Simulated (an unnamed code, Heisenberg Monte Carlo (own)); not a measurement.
# CuF2: the spin model worked by hand

Task: from a short table of exchange couplings for CuF2, derive the molecular field and what follows from it.

Program: the unnamed code. Level of theory: PBEsol with U = 6 eV on Cu d; plane-wave spin-polarised DFT, collinear, default PAW files, exchange couplings from one run's states. Results are calculated unless marked as measured.

In doubt: couplings from runs with rigid moments are approximate, which bears on exchange couplings and what follows from them.

### 1. Set-up

The structure is monoclinic, space group P2_1/c (No. 14). Conventional cell: a = 3.320 Å, b = 4.540 Å, c = 5.343 Å, α = 90.00°, β = 121.44°, γ = 90.00°. Nearest to Cu lie 6 F at 1.91 to 2.31 Å. F has 3 Cu at 1.91 to 2.31 Å nearest. Farther neighbours and most contacts between anions are not listed.

### 2. Given

input.yaml reads:

```yaml
crystal:
  lattice:
    - [6.64, 0.0, 0.0]
    - [0.0, 4.54, 0.0]
    - [-2.7868682953, 0.0, 4.5589330534]
  atoms:
    - { symbol: Cu, position: [0.0, 0.0, 0.0], spin: 0.8 }
    - { symbol: Cu, position: [0.5, 0.0, 0.0], spin: -0.8 }
    - { symbol: Cu, position: [0.0, 0.5, 0.5], spin: -0.8 }
    - { symbol: Cu, position: [0.5, 0.5, 0.5], spin: 0.8 }
    - { symbol: F, position: [0.128, 0.3, 0.3] }
    - { symbol: F, position: [0.628, 0.3, 0.3] }
    - { symbol: F, position: [0.372, 0.8, 0.2] }
    - { symbol: F, position: [0.872, 0.8, 0.2] }
    - { symbol: F, position: [0.372, 0.7, 0.7] }
    - { symbol: F, position: [0.872, 0.7, 0.7] }
    - { symbol: F, position: [0.128, 0.2, 0.8] }
    - { symbol: F, position: [0.628, 0.2, 0.8] }
magnetization:
  spin_polarized: true
kpoints:
  mp_grid: { grid: [4, 6, 6] }
  band_path:
    path:
      - [0.0, 0.0, 0.0]
      - [0.0, 0.5, 0.0]
      - [0.5, 0.5, 0.0]
      - [0.5, 0.0, 0.0]
      - [0.0, 0.0, 0.0]
      - [0.0, 0.0, 0.5]
      - [0.0, 0.5, 0.5]
    npoints: 11
hamiltonian:
  xc: pbesol
  hubbard:
    sites: [{ species: Cu, l: d, u_eff: 6.0, starting_ns: occupation_matrices }]
scf:
  occupations: { method: fermi_dirac, width: 0.02 }
  lower_state_search: "off"
output:
  write_bands: true
  eigenstates:
    nscf_kmesh: { grid: [4, 6, 6] }
    top_band: c132
    exchange_couplings: { magnetic: [{ species: Cu }] }
checkpoint:
  read: ground.run
```

On the command line:

```console
> dft run input.yaml --threads 4 --pin off --max-ram 15360MiB --backend cpu --events-out ev --progress --plain --runs-dir out
```

Numbers of over 12 decimals in the logs are rounded to 6 here.

Log:

```text
[...]
k-point 0 ↑: bands = [... 62 lower, 3.7800, 4.2720, 4.4124, 4.4787, 7.6495, 7.6874, 9.2683, 14.0124, ... 12 higher]
  k-point 1 ↑: bands = [... 62 lower, 3.7103, 4.2108, 4.3409, 4.3476, 7.5981, 7.6049, 9.6603, 13.8040, ... 12 higher]
  k-point 2 ↑: bands = [... 62 lower, 3.7297, 3.8996, 4.1560, 4.1712, 7.4497, 7.4747, 10.6446, 13.1451, ... 12 higher]
  k-point 55 ↓: bands = [... 62 lower, 3.7777, 3.7777, 4.1408, 4.1408, 7.3562, 7.3562, 13.3411, 13.3411, ... 12 higher]
Occupation matrices written to <dir>
[key lines of the parts left out:]
SCF converged after 12 iterations
Magnetization: 0.0000 μB (66.0000 up, 66.0000 down)
Free energy (F): -32750.657112 eV
Fermi energy:    5.886448 eV
```

Run time: 19 min. Hardware: 4 threads of Arm Neoverse V2, shared host; peak memory 2.6 GiB.

This run about the antiferromagnetic state, at constrained moments, gave the couplings below. The convention is E = −Σ J_ij e_i·e_j over ordered pairs of unit vectors, so every pair counts twice and J > 0 favours parallel moments. The Cu atoms that carry the moments see the same couplings, so one of them stands for all; s is +1 for neighbours whose moment is parallel in this state and −1 for opposed ones.

```tsv
distance (Å)	neighbours z	s	J (meV)
3.32	2	-1	0.116
3.51	4	-1	-2.94
3.75	4	+1	0.129
4.54	2	+1	0.069
4.59	2	-1	0.0004
5.34	2	+1	-0.0832
5.62	2	-1	-0.134
5.62	2	-1	0.00039
5.71	4	+1	0.00891
5.97	2	+1	0.00172
6.15	4	-1	0.00071
6.46	2	-1	-0.317
6.46	2	-1	0.00097
```

Shells beyond 6.46 Å are left out: from this cut on the running sum stays, over the next shells, within 2.5 % of the sum out to 9.2 Å, so closeness to the program's value is partly built in; the exercise shows the formula.

### 3. Mean-field temperature

Replace the neighbours of one spin by their thermal mean, ⟨e_j⟩ = s_j m ẑ. Since each pair enters the energy twice, the spin feels E = −h e_z with h = 2 J₀ m and J₀ = Σ z s J. A classical unit vector in this field has m = L(h/k_BT), and the Langevin function starts as L(x) ≈ x/3. A solution with m ≠ 0 first appears where 2 J₀/(3 k_BT) = 1.

| distance (Å) | z × s × J | term (meV) | running J₀ (meV) | 2 J₀/3k_B (K) |
| --- | --- | --- | --- | --- |
| 3.32 | 2 × (-1) × (0.116) | -0.232 | -0.232 | -1.79 |
| 3.51 | 4 × (-1) × (-2.94) | 11.8 | 11.5 | 89.2 |
| 3.75 | 4 × (+1) × (0.129) | 0.516 | 12.0 | 93.2 |
| 4.54 | 2 × (+1) × (0.069) | 0.138 | 12.2 | 94.2 |
| 4.59 | 2 × (-1) × (0.0004) | -8.0e-4 | 12.2 | 94.2 |
| 5.34 | 2 × (+1) × (-0.0832) | -0.166 | 12.0 | 93.0 |
| 5.62 | 2 × (-1) × (-0.134) | 0.268 | 12.3 | 95.0 |
| 5.62 | 2 × (-1) × (0.00039) | -7.8e-4 | 12.3 | 95.0 |
| 5.71 | 4 × (+1) × (0.00891) | 0.0356 | 12.3 | 95.3 |
| 5.97 | 2 × (+1) × (0.00172) | 0.00344 | 12.3 | 95.3 |
| 6.15 | 4 × (-1) × (0.00071) | -0.00284 | 12.3 | 95.3 |
| 6.46 | 2 × (-1) × (-0.317) | 0.634 | 13.0 | 100 |
| 6.46 | 2 × (-1) × (0.00097) | -0.00194 | 13.0 | 100 |

With k_B = 0.08617 meV/K: T = 2 × 12.95 / (3 × 0.08617) = 100 K. The program, summing all shells, gives 102 K.

### 4. Energies of other orders

The energy of a collinear order is −Σ z s J a spin, with the signs s of that order. Summed by program over every pair out to 9.2 Å, against the free energies of self-consistent runs at a smearing of 0.02 eV (meV a magnetic atom, above «antiferro q=(1/2,0,0) +−−+»; q in fractions of the reciprocal vectors of the smallest cell):

| typed order | from the couplings | self-consistent | largest moment (μB) |
| --- | --- | --- | --- |
| antiferro +− | 2.43 | 2.45 | 0.77 |
| antiferro q=(0,1/2,0) +−+− | 12.4 | 12.4 | 0.78 |
| antiferro q=(1/2,1/2,1/2) +−+− | 12.8 | 12.9 | 0.78 |
| antiferro q=(0,1/2,1/2) +−+− | 13.1 | 13.1 | 0.78 |
| ferro ++ | 24.9 | 26.4 | 0.79 |

### 5. Summary of results

| Quantity | Value |
| --- | --- |
| J₀ from the table | 13.0 meV |
| mean-field temperature by hand | 100 K |
| mean-field temperature of the program | 102 K |

**Reading.** The table gives J₀ = 13.0 meV and a mean-field temperature of 100 K, 1.3 % from the program's value. Summed by distance, the neighbours at 3.51 Å support the order most, with 11.8 meV. The couplings miss the energies of the other orders by up to 6 %; leaving out the last 1 Å of pairs moves the sums by up to 0.0203 meV. Fluctuations lower the estimate: 61.3 K by Tyablikov, 63.9 K by Monte Carlo (own code), smoothed heat-capacity peak and 68.2 K by its susceptibility peak, against 102 K in mean field.

**Limits.** In sibling runs with other settings (the Hubbard U, the kind of rotation and the functional; 1 of 4 at rigid moments) the mean-field temperature, where this order stays the lowest by its couplings, runs from 111 to 151 K. This exercise is set only for crystals whose listed pairs give the program's mean-field value within 4 %, so that agreement is no test of the method. Temperatures are for classical spins of fixed length. The cell is a database entry; whether it is the phase that this substance takes at low temperature was not checked, so the results belong to this structure alone. The program's own search for lower states was off in the run that this rests on.

[Logs and program files are shortened in this print: banners, set-up blocks, solver, clock and traceback lines can be left out without a mark of their own.]

[Logs are printed without paths, hosts, clocks, repeated set-up lines and the standing remarks that a program may print on its own settings, such as how far it seeks lower states.]

[Hosts, paths, dates, database ids (printed as entryN), source tags and the programs' standing remarks are cut or masked in the printed files.]

[Where a cell is said to come from a database of computed structures, the database is the Materials Project.]
